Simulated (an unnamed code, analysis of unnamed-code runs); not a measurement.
# Calculated records

### Migration in MgH2 (P4_2/mnm): V_Mg hop (3.0 Å), charge −2

The cell holds 71 atoms: 23 Mg and 48 H. Cell: a = 8.970 Å, b = 8.970 Å, c = 8.990 Å, α = 90.0°, β = 90.0°, γ = 90.0°. It derives from MgH2 (space group P4_2/mnm). Nearest the centre at fractional (0.500, 0.500, 0.500): H48 at 1.36 Å, H28 at 1.36 Å, Mg62 at 1.41 Å, H70 at 2.49 Å, H15 at 2.49 Å, H65 at 2.51 Å, H9 at 2.51 Å, Mg61 at 3.10 Å. The cell carries charge −2.

| Quantity | Value |
| --- | --- |
| method | plane-wave PAW DFT, r2SCAN; relaxation of all atoms of a defect supercell at fixed charge in a uniform background (and 1 further level or step) |
| program | unnamed code |
| settings of one run | cutoff 500 eV, 1×1×1 k-mesh, hop length ideal 2.99654 Å, PAW set soft 2 |
| cost | 3 runs, 12 min in all on 4 threads of Arm Neoverse V1, shared host (the runs of this entry) |
| notes | The cell carries charge −2 in a uniform background. One k-point samples the zone, so gaps and level spacings can miss the band edges. |
| barrier forward | 0.83 eV |
| barrier backward | 0.83 eV |
| end less start | 0.00 eV |
| hop length | 2.83 Å |
| band iterations, as the log counts them | 12 |

The top of the band lies 0.83 eV above the start and 0.83 eV above the end, which are alike in energy and neighbours. With an assumed prefactor of 1e13 per second it gives one hop a second along this one path at about 320 K; whether such hops link up through the crystal wasn't checked.

[Hosts, paths, dates, database ids (printed as entryN), source tags and the programs' standing remarks are cut or masked in the printed files.]
